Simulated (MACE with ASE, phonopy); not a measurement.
# Grüneisen parameter of the zone-centre optical mode of cubic BAs: a power law against a soft-mode law

Cubic boron arsenide, with the zinc-blende structure, is of interest for carrying heat away from electronic devices. The shift of its optical phonon with volume matters there twice: it is a measure of anharmonicity, and it turns a Raman line into a gauge of strain. With the frequency known at five volumes, two simple laws can be drawn through the rows and tested on a sixth volume, 1.05 V₀, kept out of the fit.

| quantity | symbol | value | unit | origin |
| --- | --- | --- | --- | --- |
| withheld volume over V₀ | v^* | 1.05 | – | setting of the series |
| frequency at V₀ | ω_0 | 520.49 | cm⁻¹ | computed [1] |
| frequency at 0.97 V₀ (first fitted row) | ω_a | 558.67 | cm⁻¹ | computed [1] |
| frequency at 1.03 V₀ (last fitted row) | ω_b | 487.48 | cm⁻¹ | computed [1] |

[1] Computed: phonopy 4.10.0, machine-learned interatomic potential MACE-MPA-0 medium (trained on PBE and PBE+U energies and forces), no electrons.

The shift is described by the mode Grüneisen parameter,

γ = −d ln ω/d ln V

The fit uses X = 100 ln(V/V₀) and Y = 100 ln(ω/ω₀). Their deviations from the means are u and w, and P is the static pressure, negative under tension.

Fitted rows; u = X less its mean, w = Y less its mean; the sums of the last two columns are S_xx and S_xy (computed: phonopy 4.10.0, machine-learned interatomic potential MACE-MPA-0 medium (trained on PBE and PBE+U energies and forces), no electrons):

| V/V₀ | ω (cm⁻¹) | P (GPa) | X | Y | u | w | u² | u·w |
| --- | --- | --- | --- | --- | --- | --- | --- | --- |
| 0.97 | 558.67 | 5.70 | −3.046 | 7.079 | −3.0236 | 6.9454 | 9.142 | −21.000 |
| 0.985 | 538.88 | 2.71 | −1.511 | 3.472 | −1.4886 | 3.3384 | 2.216 | −4.970 |
| 1 | 520.49 | 0.00 | 0.000 | 0.000 | 0.0224 | −0.1336 | 0.001 | −0.003 |
| 1.015 | 503.44 | −2.48 | 1.489 | −3.331 | 1.5114 | −3.4646 | 2.284 | −5.236 |
| 1.03 | 487.48 | −4.77 | 2.956 | −6.552 | 2.9784 | −6.6856 | 8.871 | −19.912 |
| sum |  |  | −0.112 | 0.668 |  |  | 22.514 | −51.121 |
| mean |  |  | −0.0224 | 0.1336 |  |  |  |  |

## Student's solution (contains a mistake)

If γ is constant, Y against X is a straight line. Its least-squares slope is

b = S_xy/S_xx = (−51.121)/22.514 = −2.271

BAs is cubic, so V ∝ a³ and the slope must be multiplied by three:

γ = −3b = −3 × (−2.271) = 6.81

The bulk modulus follows from the pressures at 0.985 and 1.015 V₀:

B₀ = −dP/d ln V = −(−2.48 − 2.71) GPa / ln(1.015/0.985) = 173 GPa

The mode therefore shifts with pressure by

dω/dP = γω₀/B₀ = 6.81 × 520.49 cm⁻¹ / 173 GPa = 20.5 cm⁻¹/GPa

## Tutor's comments: volume, not length

The slope and the bulk modulus are worked out correctly from the rows. The factor of three is wrong. Since V goes as a³, d ln ω/d ln a = −3γ, so 6.81 is the size of the logarithmic slope against the lattice constant, not γ. The table is already in volume, and γ is defined by volume.

Two looks at the table would have shown it. With γ = 6.81, Y at 1.03 V₀ would be about −20, where the row has −6.552. And between 1.015 and 0.985 V₀ the frequency rises by about 35 cm⁻¹ while the pressure rises by 5.19 GPa, which is about 7 cm⁻¹ per GPa, not 20.

The corrected values are

γ = −b = −(−2.271) = 2.27

dω/dP = 2.27 × 520.49 cm⁻¹ / 173 GPa = 6.83 cm⁻¹/GPa

## Two laws for one force constant

Taking γ as constant and integrating its definition gives the power law:

ω = ω₀(V/V₀)^(−γ)

The rival starts from ω² as a force constant over a mass. Suppose the force constant is a short-range term that falls linearly with volume, less a long-range term that hardly changes. Then ω² is linear in V, and matching its slope at V₀ to γ₀ gives Cochran's form:

ω² = ω₀²[1 − 2γ₀(V/V₀ − 1)]

It vanishes at V/V₀ = 1 + 1/(2γ₀). To second order in x = ln(V/V₀), the two laws read

power law: ln(ω/ω₀) = −γx

soft-mode law: ln(ω/ω₀) = −γ₀x − ½γ₀(1 + 2γ₀)x²

The first has dγ/d ln V = 0, the second dγ/d ln V = γ₀(1 + 2γ₀). A soft mode's γ thus grows as the crystal expands, and the bend of the computed rows can decide between the laws.

## The bend in the fitted rows

The intercept of the power-law line is

a = Ȳ − bX̄ = 0.1336 − (−2.271) × (−0.0224) = 0.0827

Residuals of the line, Y less (intercept + slope × X) (arithmetic):

| X | Y | line | residual |
| --- | --- | --- | --- |
| −3.046 | 7.079 | 7.0002 | 0.0788 |
| −1.511 | 3.472 | 3.5142 | −0.0422 |
| 0.000 | 0.000 | 0.0827 | −0.0827 |
| 1.489 | −3.331 | −3.2988 | −0.0322 |
| 2.956 | −6.552 | −6.6304 | 0.0784 |

Squaring the five residuals, adding them, dividing by n − 2 = 3 and taking the root gives the scatter, s = 0.086.

The residuals are not random: both end rows lie above the line and the middle rows below it. The curve bends upwards, so γ falls with volume across the fitted rows. The chords from V₀ to the end rows say the same: 7.079/3.046 ≈ 2.3 on compression and 6.552/2.956 ≈ 2.2 on expansion. This is the opposite of what the soft-mode law requires.

## Carried to 1.05 V₀

For the power law,

X∗ = 100 ln(1.050) = 4.879

ω∗(power) = 520.49 cm⁻¹ × exp[(0.0827 − 2.271 × 4.879)/100] = 466.28 cm⁻¹

The standard error of this prediction, in per cent of ω, is

σ_pred = s√[1 + 1/n + (X∗ − X̄)²/S_xx] = 0.086 × √(1 + 1/5 + 4.901²/22.514) = 0.13

For the soft-mode law, the line of ω² is drawn through the first and last fitted rows:

c = (487.48² − 558.67²) cm⁻² / (1.03 − 0.97) = −1.241×10⁶ cm⁻²

ω∗(soft) = √[487.48² − 1.241×10⁶ × (1.050 − 1.03)] cm⁻¹ = 461.32 cm⁻¹

This line would reach zero at

v_c = 1.03 + 487.48²/(1.241×10⁶) = 1.22

By the relation above, γ₀ = 1/(2 × 0.22) ≈ 2.3. The laws agree on γ at V₀ and part only in how it changes. The zero itself is a far extrapolation and measures no more than how fast the force constant falls.

| quantity | model | reference value | unit | model less reference |
| --- | --- | --- | --- | --- |
| frequency at 1.05 V₀, power law | 466.28 | 467.30 (a) | cm⁻¹ | −1.0 (−0.2 %) |
| the same, soft-mode law | 461.32 | 467.30 (a) | cm⁻¹ | −6.0 (−1.3 %) |

(a) Full calculation of the withheld volume, by phonopy 4.10.0, machine-learned interatomic potential MACE-MPA-0 medium (trained on PBE and PBE+U energies and forces), no electrons.

The power law predicts better: it is 1.0 cm⁻¹ too low, the soft-mode law 6.0 cm⁻¹. The first was fitted to five rows and the second drawn through two, but this does not decide the order. Through the same two end rows the power law has γ = (7.079 + 6.552)/(3.046 + 2.956) = 2.271, the same as in the fit. The line only moves up, by less than 0.1 per cent, and so comes closer to the computed value. The computed frequency lies above both, on the side to which the fitted rows already bend.

The power law's miss has the sign of that bend, but the bend does not carry on unchanged. The residual rises by about 0.16 from the middle row to the ends, three units of X away. Growing as the square of the distance, it would reach roughly 0.3 per cent above the line at X∗, more than the miss of 0.2 per cent. Taken between neighbouring rows, γ falls from (7.079 − 3.472)/(3.046 − 1.511) = 2.35 at the compressed end to (6.552 − 3.331)/(2.956 − 1.489) = 2.20 at the expanded end. From 1.03 to 1.05 V₀ it is 100 ln(487.48/467.30)/(4.879 − 2.956) = 2.20 again, so no further fall is seen over this last step. The miss has two parts: the line already runs below the row at 1.03 V₀, and its γ of 2.271 is too large for the step beyond. One withheld row cannot show whether γ stays level further out. The miss is between one and two standard errors, but the scatter here is misfit and rounding, so that ratio is only a guide.

The soft-mode law fails because the force constant does not fall linearly with volume. By the fitted rows, ω² drops by roughly 22 000 cm⁻² from 0.97 to 0.985 V₀, but only by roughly 16 000 cm⁻² from 1.015 to 1.03 V₀. The fall slows as the crystal expands, so a straight line carried outwards comes out too low.

## What the numbers say about real BAs

The reference comes from the same machine-learned potential as the fitted rows, so the comparison tests the laws and not the potential. The potential itself deserves doubt. The measured Raman line of cubic BAs lies far above the frequency used here, well beyond the usual softness of such potentials. Optical modes of tetrahedral semiconductors also tend to have γ of roughly 1, about half the value found. The bulk modulus is doubtful as well: at 173 GPa the model crystal is harder to compress than real BAs. In γω₀/B₀ a γ that is too large is partly offset by an ω₀ that is too small and a B₀ that is too large, so even a plausible pressure coefficient would not vouch for its parts. γ = 2.27, B₀ = 173 GPa and the pressure coefficient therefore describe this potential and should not be used to calibrate a strain gauge.

## Where the power law holds

- **Volume.** Within 3 per cent of V₀ the line follows the computed frequencies to better than 0.1 per cent. At 1.05 V₀ it is 0.2 per cent too low, and the γ of 2.20 found between the last two fitted rows suits that step better than the γ of the whole fit. Expansion beyond 1.05 V₀ and compression beyond 0.97 V₀ are not tested here.
- **Temperature.** The frequencies are harmonic, for a static lattice. Thermal expansion can be put in through V, but the direct phonon–phonon shift at fixed volume cannot. It grows with temperature, and where it matters an anharmonic calculation takes over.
- **Doping.** Heavy doping adds a coupling to the carriers that shifts and broadens the line at fixed volume.
- **Coupling.** Where strong dipole forces nearly cancel the short-range ones, as in crystals close to a ferroelectric transition, γ rises steeply on expansion and Cochran's form is the better start.

Measured cost of this study's runs, whether or not they are used above (MACE with ASE, MACE-MPA-0, BAs), all on 2 threads of Arm Neoverse V1, shared host:

| run | atoms | supercell | runs | wall time |
| --- | --- | --- | --- | --- |
| relax cell and atoms | 2 | – | 1 | 8.6 s |
| phonons by finite displacements | 2 in the unit cell | 4×4×4 | 6 | 36 to 38 s each |
| relax at fixed volume | 2 | – | 5 | 7.9 to 8.4 s each |

[Starting structures of one or more of these runs were taken from the Crystallography Open Database.]
